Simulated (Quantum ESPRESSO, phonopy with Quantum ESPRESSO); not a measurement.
# Grüneisen parameters and expansion of CaF2 (Fm-3m), part 7 of 8

Wanted: mode Grüneisen parameters of CaF2 and a free-energy fit over volumes.

Experimental results on record:
- heat capacity C_P per formula unit 68.7 J/mol/K near room temperature (given in “High-Throughput Prediction of Finite-Temperature Properties using the Quasi-Harmonic Approximation”, 2016, arXiv:1603.06924)

Quantum ESPRESSO 7.5; DFT LDA, scalar-relativistic, plane waves, GBRV ultrasoft pseudopotentials.

So far. Step 13 (Ground state at this cell, V/V0 0.985): The run ends at a pressure of 1.58 GPa. Step 14 (Born charges and dielectric tensor): The Born charges sum to zero within 0.0011 e; the rest is removed before use. Acoustic frequencies in this log differ from zero by the error of the sum rule, which ph.x does not impose.

### 15. Forces on a displaced cell

One atom (for the harmonic constants) or a pair of atoms (for the cubic ones) is moved by a few hundredths of an ångström; the forces on all atoms give a column of force constants. The threshold is tight because the forces are small.

System of this step: CaF2. It takes space group Imm2 (No. 44, orthorhombic). Conventional cell: a = 7.494 Å, b = 10.599 Å, c = 7.494 Å, α = 90.00°, β = 90.00°, γ = 90.00°. Ca has 8 F at 2.28 to 2.31 Å nearest. Ca has 8 F at 2.29 Å nearest. Nearest to Ca lie 8 F at 2.29 Å. Nearest to F lie 4 Ca at 2.28 to 2.29 Å. Farther neighbours and most contacts between anions are not listed.

Input file disp-00001.in:

```
&control
   calculation = 'scf'
   prefix = 'x'
   outdir = './tmp'
   pseudo_dir = './pseudo'
   tprnfor = .true.
   disk_io = 'none'
/
&system
   ibrav = 0
   nat = 24
   ntyp = 2
   ecutwfc = 45.0
   ecutrho = 270.0
   occupations = 'fixed'
   nbnd = 98
/
&electrons
   conv_thr = 1.0d-11
   mixing_beta = 0.7
   electron_maxstep = 100
/
ATOMIC_SPECIES
 Ca     40.0780  Ca.upf
 F      18.9984  F.upf
CELL_PARAMETERS angstrom
     0.000000000    5.299296120    5.299296120
     5.299296120    0.000000000    5.299296120
     5.299296120    5.299296120    0.000000000
ATOMIC_POSITIONS crystal
 Ca     0.002668682   0.000000000   0.000000000
 Ca     0.500000000   0.000000000   0.000000000
 Ca     0.000000000   0.500000000   0.000000000
 Ca     0.500000000   0.500000000   0.000000000
 Ca     0.000000000   0.000000000   0.500000000
 Ca     0.500000000   0.000000000   0.500000000
 Ca     0.000000000   0.500000000   0.500000000
 Ca     0.500000000   0.500000000   0.500000000
 F      0.125000000   0.125000000   0.125000000
 F      0.625000000   0.125000000   0.125000000
 F      0.125000000   0.625000000   0.125000000
 F      0.625000000   0.625000000   0.125000000
 F      0.125000000   0.125000000   0.625000000
 F      0.625000000   0.125000000   0.625000000
 F      0.125000000   0.625000000   0.625000000
 F      0.625000000   0.625000000   0.625000000
 F      0.375000000   0.375000000   0.375000000
 F      0.875000000   0.375000000   0.375000000
 F      0.375000000   0.875000000   0.375000000
 F      0.875000000   0.875000000   0.375000000
 F      0.375000000   0.375000000   0.875000000
 F      0.875000000   0.375000000   0.875000000
 F      0.375000000   0.875000000   0.875000000
 F      0.875000000   0.875000000   0.875000000
K_POINTS automatic
 3 3 3 0 0 0
```

The run is started by

```console
> OMP_NUM_THREADS=1 mpirun -n 4 pw.x -nk 4 -in disp-00001.in > disp-00001.out
```

The program printed:

```text
[banner, memory and clock lines left out]
Program PWSCF v.7.5

     Message from routine setup:
     using ibrav=0 with symmetry is DISCOURAGED, use correct ibrav instead

     G-vector sticks info

     bravais-lattice index     =            0
     lattice parameter (alat)  =      14.1622  a.u.
     unit-cell volume          =    2008.5431 (a.u.)^3
     number of atoms/cell      =           24
     number of atomic types    =            2
     number of electrons       =       192.00
[...]
atom    1 type  1   force =     0.00000000   -0.00525725   -0.00525725
     atom    2 type  1   force =    -0.00000000    0.00166797    0.00166797
     atom    3 type  1   force =     0.00090336   -0.00058733    0.00076442
[...]
atom   23 type  2   force =    -0.00040209    0.00073405    0.00073405
     atom   24 type  2   force =     0.00029795    0.00062956    0.00062956

     Total force =     0.008568     Total SCF correction =     0.000001
     Message from routine punch:
     Nothing written, as per user request (disk_io='none')
[key lines of the parts left out:]
!    total energy              =   -1380.75310881 Ry
convergence has been achieved in  14 iterations
```

The job ended after 92 s (4 MPI ranks of Arm Neoverse V1, shared host).

### 16. Phonons, V/V0 0.985

This step: DFT LDA, scalar-relativistic, plane waves, GBRV ultrasoft pseudopotentials (phonopy with Quantum ESPRESSO 4.10.0 / 7.5).

It took 2.2 min on 8 threads; 15 min of CPU time.

Phonopy, LO-TO term from ph.x's tensors. Phonon branches along the path, in cm⁻¹:

```tsv
point	branch 1	branch 2	branch 3	branch 4	branch 5	branch 6	branch 7	branch 8	branch 9
Γ	0	0	0	290	290	348	348	348	496
halfway	120	120	216	260	260	276	359	359	469
X	168	201	201	210	210	341	361	361	413
halfway	172	199	216	218	219	332	359	359	408
U	183	192	232	237	256	311	352	355	397
jump to K	183	192	232	237	256	311	352	355	397
halfway	132	134	211	258	307	312	327	355	441
Γ	0	0	0	290	290	348	348	348	496
halfway	107	107	182	292	292	334	334	336	454
L	147	147	288	302	302	314	314	357	358
halfway	173	198	228	257	305	312	313	369	378
W	188	199	218	262	262	311	311	384	384
halfway	176	207	210	222	238	324	347	367	404
X	168	201	201	210	210	341	361	361	413
```

The phonon branches as a text plot (rows in cm⁻¹):

```
    486 |*****                     ********
    465 |     **                 **        *
    444 |       ***             *           *
    424 |          **         **             **
    403 |            ******                    *            *****
    382 |                  ***                  *    ********
    362 |  **********************                ******      ****
    341 |**          ***   ***   ****************            ****
    320 |  **      **   ***   *****          *****************
    300 |*   *    *        ***  *************************  **
    279 | ******           *****   ***          *****   *
    258 |     ****        *********            *    *********
    238 |       ***      *******                     **     **
    217 |     **   *******      *            **        * ********
    196 |         **********                          ******* ***
    176 |    *    ************   **         *        ***    *****
    155 |       **            **                ******
    134 |                       *          * ***
    114 |  ** **                 ****       *
     93 |    *                   **      ***
     72 |  **                      **
     52 | *                          *  ***
     31 | *                          *  *
     10 |*                            **
         Γ           X  U|K            Γ         L        W     X
```

No mode is imaginary beyond numerical noise along the path. The highest zone-centre mode (no LO–TO term) moved by +2.5 % for a volume change of -1.5 %.

The time given is that of the 2 pw.x runs on displaced cells behind this step.

### 17. Ground state at this cell, V/V0 1.03

A tight ground state at this cell gives the energy of this member; its pressure is the stress at this cutoff, which can carry an offset from the finite basis.

This step: DFT LDA, scalar-relativistic, plane waves, GBRV ultrasoft pseudopotentials (Quantum ESPRESSO 7.5).

System of this step: CaF2. Symmetry: Fm-3m, No. 225, cubic system. The conventional cell has a = 5.379 Å, b = 5.379 Å, c = 5.379 Å, α = 90.00°, β = 90.00°, γ = 90.00°. Nearest to Ca lie 8 F at 2.33 Å. F has 4 Ca at 2.33 Å nearest. Farther neighbours and most contacts between anions are not listed.

Input file scf.in:

```
&control
   calculation = 'scf'
   prefix = 'x'
   outdir = './tmp'
   pseudo_dir = './pseudo'
   tprnfor = .true.
   tstress = .true.
/
&system
   ibrav = 0
   nat = 3
   ntyp = 2
   ecutwfc = 45.0
   ecutrho = 270.0
   occupations = 'fixed'
   nbnd = 14
/
&electrons
   conv_thr = 1.0d-12
   mixing_beta = 0.7
   electron_maxstep = 100
/
ATOMIC_SPECIES
 Ca     40.0780  Ca.upf
 F      18.9984  F.upf
CELL_PARAMETERS angstrom
     0.000000000    2.689398700    2.689398700
     2.689398700    0.000000000    2.689398700
     2.689398700    2.689398700    0.000000000
ATOMIC_POSITIONS crystal
 Ca     0.000000000   0.000000000   0.000000000
 F      0.250000000   0.250000000   0.250000000
 F      0.750000000   0.750000000   0.750000000
K_POINTS automatic
 8 8 8 0 0 0
```

The run is started by

```console
> OMP_NUM_THREADS=1 mpirun -n 8 pw.x -nk 8 -in scf.in > scf.out
```

The program printed:

```text
[banner, memory and clock lines left out]
Program PWSCF v.7.5

     Message from routine setup:
     using ibrav=0 with symmetry is DISCOURAGED, use correct ibrav instead

     G-vector sticks info

     bravais-lattice index     =            0
     lattice parameter (alat)  =       7.1874  a.u.
     unit-cell volume          =     262.5380 (a.u.)^3
     number of atoms/cell      =            3
     number of atomic types    =            2
     number of electrons       =        24.00
[...]
atom    3 type  2   force =     0.00000000    0.00000000   -0.00000000

     Total force =     0.000000     Total SCF correction =     0.000000

     Computing stress (Cartesian axis) and pressure

          total   stress  (Ry/bohr**3)                   (kbar)     P=      -28.16
[...]
0.00000000  -0.00019140   0.00000000            0.00      -28.16        0.00
   0.00000000   0.00000000  -0.00019140            0.00        0.00      -28.16

     XML data file, charge density, pseudopotentials, collected wavefunctions
[key lines of the parts left out:]
!    total energy              =    -172.59364116 Ry
convergence has been achieved in  12 iterations
```

It took 2.5 s on 8 MPI ranks.

The run ends at a pressure of -2.82 GPa.

### 18. Born charges and dielectric tensor

In a polar crystal the Born charges and ε∞ give the long-range dipole term that a finite supercell misses. They are those of this k-mesh and were not tested on a denser one; where the gap is small they converge slowly, and the LO modes with them.

Input file ph.in:

```
phonons
&inputph
   prefix = 'x'
   outdir = './tmp'
   fildyn = 'x.dyn'
   tr2_ph = 1.0d-18
   epsil = .true.
/
0.000000000 0.000000000 0.000000000
```

scf.in is that of step 17.

The run is started by

```console
> OMP_NUM_THREADS=1 mpirun -n 8 ph.x -nk 8 -in ph.in > ph.out
```

The program printed:

```text
[banner, memory and clock lines left out]
Program PHONON v.7.5

     ./tmp/x.save/

     IMPORTANT: XC functional enforced from input :
     Exchange-correlation= PZ
                           (   1   1   0   0   0   0   0)
     Any further DFT definition will be discarded
     Please, verify this is what you really want

     G-vector sticks info

     Check: negative core charge=   -0.000002
     Reading collected, re-writing distributed wavefunctions in ./tmp/

     Number and degeneracy of irreps per q-point
       N         xq(1)         xq(2)         xq(3)   N irreps
[...]
freq (    1) =      -0.391793 [THz] =     -13.068799 [cm-1]
     freq (    2) =      -0.391793 [THz] =     -13.068799 [cm-1]
     freq (    3) =      -0.391793 [THz] =     -13.068799 [cm-1]
[...]
freq (    8) =       9.667571 [THz] =     322.475458 [cm-1]
     freq (    9) =       9.667571 [THz] =     322.475458 [cm-1]
 **************************************************************************

     Mode symmetry, O_h (m-3m)  point group:

     freq (   1-   3) =        -13.1  [cm-1]   --> T_1u G_15  G_4- I
     freq (   4-   6) =        257.3  [cm-1]   --> T_1u G_15  G_4- I
     freq (   7-   9) =        322.5  [cm-1]   --> T_2g G_25' G_5+ R
```

Wall time 40 s (8 MPI ranks).

The Born charges sum to zero within 0.0011 e; the rest is removed before use. Acoustic frequencies in this log differ from zero by the error of the sum rule, which ph.x does not impose.

### 19. A displaced supercell

One atom (for the harmonic constants) or a pair of atoms (for the cubic ones) is moved by a few hundredths of an ångström; the forces on all atoms give a column of force constants. The threshold is tight because the forces are small.

System of this step: CaF2. Symmetry: Imm2, No. 44, orthorhombic system. The conventional cell has a = 7.607 Å, b = 10.758 Å, c = 7.607 Å, α = 90.00°, β = 90.00°, γ = 90.00°. Nearest to Ca lie 8 F at 2.31 to 2.35 Å. Nearest to Ca lie 8 F at 2.33 Å. Ca has 8 F at 2.33 Å nearest. Nearest to F lie 4 Ca at 2.31 to 2.33 Å. Farther neighbours and most contacts between anions are not listed.

disp-00001.in, as its differences from that of step 15:

```diff
@@ -26,7 +26,7 @@
 CELL_PARAMETERS angstrom
-     0.000000000    5.299296120    5.299296120
-     5.299296120    0.000000000    5.299296120
-     5.299296120    5.299296120    0.000000000
+     0.000000000    5.378797400    5.378797400
+     5.378797400    0.000000000    5.378797400
+     5.378797400    5.378797400    0.000000000
 ATOMIC_POSITIONS crystal
- Ca     0.002668682   0.000000000   0.000000000
+ Ca     0.002629237   0.000000000   0.000000000
  Ca     0.500000000   0.000000000   0.000000000
```

The run is started by

```console
> OMP_NUM_THREADS=1 mpirun -n 4 pw.x -nk 4 -in disp-00001.in > disp-00001.out
```

The program printed:

```text
[banner, memory and clock lines left out]
Program PWSCF v.7.5

     Message from routine setup:
     using ibrav=0 with symmetry is DISCOURAGED, use correct ibrav instead

     G-vector sticks info

     bravais-lattice index     =            0
     lattice parameter (alat)  =      14.3747  a.u.
     unit-cell volume          =    2100.3040 (a.u.)^3
     number of atoms/cell      =           24
     number of atomic types    =            2
     number of electrons       =       192.00
[...]
atom    1 type  1   force =     0.00000000   -0.00446034   -0.00446034
     atom    2 type  1   force =    -0.00000000    0.00158736    0.00158736
     atom    3 type  1   force =     0.00085845   -0.00056613    0.00072871
[...]
atom   23 type  2   force =    -0.00018417    0.00053425    0.00053425
     atom   24 type  2   force =     0.00009581    0.00044210    0.00044210

     Total force =     0.007389     Total SCF correction =     0.000002
     Message from routine punch:
     Nothing written, as per user request (disk_io='none')
[key lines of the parts left out:]
!    total energy              =   -1380.74903319 Ry
convergence has been achieved in  14 iterations
```

It took 99 s on 4 MPI ranks.

### 20. Lattice dynamics at this volume, V/V0 1.03

This step: DFT LDA, scalar-relativistic, plane waves, GBRV ultrasoft pseudopotentials (phonopy with Quantum ESPRESSO 4.10.0 / 7.5).

It took 2.5 min on 8 threads.

No mode is imaginary beyond numerical noise along the path. The highest zone-centre mode (no LO–TO term) moved by -4.8 % for a volume change of +3.0 %.

The time given is that of the 2 pw.x runs on displaced cells behind this step.

### 21. Self-consistent run, V/V0 0.97

A tight ground state at this cell gives the energy of this member; its pressure is the stress at this cutoff, which can carry an offset from the finite basis.

This step: DFT LDA, scalar-relativistic, plane waves, GBRV ultrasoft pseudopotentials (Quantum ESPRESSO 7.5).

System of this step: CaF2. It takes space group Fm-3m (No. 225, cubic). Conventional cell: a = 5.272 Å, b = 5.272 Å, c = 5.272 Å, α = 90.00°, β = 90.00°, γ = 90.00°. Nearest to Ca lie 8 F at 2.28 Å. Nearest to F lie 4 Ca at 2.28 Å. Farther neighbours and most contacts between anions are not listed.

scf.in, as its differences from that of step 18:

```diff
@@ -26,5 +26,5 @@
 CELL_PARAMETERS angstrom
-     0.000000000    2.689398700    2.689398700
-     2.689398700    0.000000000    2.689398700
-     2.689398700    2.689398700    0.000000000
+     0.000000000    2.636129212    2.636129212
+     2.636129212    0.000000000    2.636129212
+     2.636129212    2.636129212    0.000000000
 ATOMIC_POSITIONS crystal
```

The run is started by

```console
> OMP_NUM_THREADS=1 mpirun -n 8 pw.x -nk 8 -in scf.in > scf.out
```

The program printed:

```text
[banner, memory and clock lines left out]
Program PWSCF v.7.5

     Message from routine setup:
     using ibrav=0 with symmetry is DISCOURAGED, use correct ibrav instead

     G-vector sticks info

     bravais-lattice index     =            0
     lattice parameter (alat)  =       7.0450  a.u.
     unit-cell volume          =     247.2445 (a.u.)^3
     number of atoms/cell      =            3
     number of atomic types    =            2
     number of electrons       =        24.00
[...]
atom    3 type  2   force =    -0.00000000    0.00000000    0.00000000

     Total force =     0.000000     Total SCF correction =     0.000000

     Computing stress (Cartesian axis) and pressure

          total   stress  (Ry/bohr**3)                   (kbar)     P=       33.08
[...]
-0.00000000   0.00022484  -0.00000000           -0.00       33.08       -0.00
  -0.00000000  -0.00000000   0.00022484           -0.00       -0.00       33.08

     XML data file, charge density, pseudopotentials, collected wavefunctions
[key lines of the parts left out:]
!    total energy              =    -172.59350610 Ry
convergence has been achieved in  12 iterations
```

Run time: 2.5 s. Hardware: 8 MPI ranks; 19 s of CPU time.

The run ends at a pressure of 3.31 GPa.

### 22. Born charges and dielectric tensor

In a polar crystal the Born charges and ε∞ give the long-range dipole term that a finite supercell misses. They are those of this k-mesh and were not tested on a denser one; where the gap is small they converge slowly, and the LO modes with them.

ph.in is that of step 18.

scf.in is that of step 21.

The run is started by

```console
> OMP_NUM_THREADS=1 mpirun -n 8 ph.x -nk 8 -in ph.in > ph.out
```

The program printed:

```text
[banner, memory and clock lines left out]
Program PHONON v.7.5

     ./tmp/x.save/

     IMPORTANT: XC functional enforced from input :
     Exchange-correlation= PZ
                           (   1   1   0   0   0   0   0)
     Any further DFT definition will be discarded
     Please, verify this is what you really want

     G-vector sticks info

     Check: negative core charge=   -0.000002
     Reading collected, re-writing distributed wavefunctions in ./tmp/

     Number and degeneracy of irreps per q-point
       N         xq(1)         xq(2)         xq(3)   N irreps
[...]
freq (    1) =      -0.377340 [THz] =     -12.586724 [cm-1]
     freq (    2) =      -0.377340 [THz] =     -12.586724 [cm-1]
     freq (    3) =      -0.377340 [THz] =     -12.586724 [cm-1]
[...]
freq (    8) =      10.676125 [THz] =     356.117206 [cm-1]
     freq (    9) =      10.676125 [THz] =     356.117206 [cm-1]
 **************************************************************************

     Mode symmetry, O_h (m-3m)  point group:

     freq (   1-   3) =        -12.6  [cm-1]   --> T_1u G_15  G_4- I
     freq (   4-   6) =        300.4  [cm-1]   --> T_1u G_15  G_4- I
     freq (   7-   9) =        356.1  [cm-1]   --> T_2g G_25' G_5+ R
```

The job ended after 38 s (8 MPI ranks).

ε∞:

```
2.38 0.00 0.00
0.00 2.38 0.00
0.00 0.00 2.38
```

The Born charges sum to zero within 0.0011 e; the rest is removed before use. Acoustic frequencies in this log differ from zero by the error of the sum rule, which ph.x does not impose.

### 23. Forces on a displaced cell

One atom (for the harmonic constants) or a pair of atoms (for the cubic ones) is moved by a few hundredths of an ångström; the forces on all atoms give a column of force constants. The threshold is tight because the forces are small.

System of this step: CaF2. It takes space group Imm2 (No. 44, orthorhombic). The conventional cell has a = 7.456 Å, b = 10.545 Å, c = 7.456 Å, α = 90.00°, β = 90.00°, γ = 90.00°. Nearest to Ca lie 8 F at 2.27 to 2.30 Å. Nearest to Ca lie 8 F at 2.28 Å. Ca has 8 F at 2.28 Å nearest. F has 4 Ca at 2.27 to 2.28 Å nearest. Farther neighbours and most contacts between anions are not listed.

disp-00001.in, as its differences from that of step 19:

```diff
@@ -26,7 +26,7 @@
 CELL_PARAMETERS angstrom
-     0.000000000    5.378797400    5.378797400
-     5.378797400    0.000000000    5.378797400
-     5.378797400    5.378797400    0.000000000
+     0.000000000    5.272258425    5.272258425
+     5.272258425    0.000000000    5.272258425
+     5.272258425    5.272258425    0.000000000
 ATOMIC_POSITIONS crystal
- Ca     0.002629237   0.000000000   0.000000000
+ Ca     0.002682368   0.000000000   0.000000000
  Ca     0.500000000   0.000000000   0.000000000
```

The run is started by

```console
> OMP_NUM_THREADS=1 mpirun -n 4 pw.x -nk 4 -in disp-00001.in > disp-00001.out
```

The program printed:

```text
[banner, memory and clock lines left out]
Program PWSCF v.7.5

     Message from routine setup:
     using ibrav=0 with symmetry is DISCOURAGED, use correct ibrav instead

     G-vector sticks info

     bravais-lattice index     =            0
     lattice parameter (alat)  =      14.0900  a.u.
     unit-cell volume          =    1977.9562 (a.u.)^3
     number of atoms/cell      =           24
     number of atomic types    =            2
     number of electrons       =       192.00
[...]
atom    1 type  1   force =     0.00000000   -0.00555303   -0.00555303
     atom    2 type  1   force =     0.00000000    0.00169712    0.00169712
     atom    3 type  1   force =     0.00091968   -0.00059505    0.00077718
[...]
atom   23 type  2   force =    -0.00048523    0.00080986    0.00080986
     atom   24 type  2   force =     0.00037373    0.00069934    0.00069934

     Total force =     0.009017     Total SCF correction =     0.000000
     Message from routine punch:
     Nothing written, as per user request (disk_io='none')
[key lines of the parts left out:]
!    total energy              =   -1380.74792174 Ry
convergence has been achieved in  14 iterations
```

The job ended after 92 s (4 MPI ranks; 6.1 min of CPU time).

(Part 7 of 8 ends here.)

[Logs are printed without paths, hosts, clocks, repeated set-up lines and the standing remarks that a program may print on its own settings, such as how far it seeks lower states.]

[Hosts, paths, dates, database ids (printed as entryN), source tags and the programs' standing remarks are cut or masked in the printed files.]

[A step with changed settings may run another functional than the one named; its input shows which.]

[Of the runs on displaced cells, only some may be shown.]
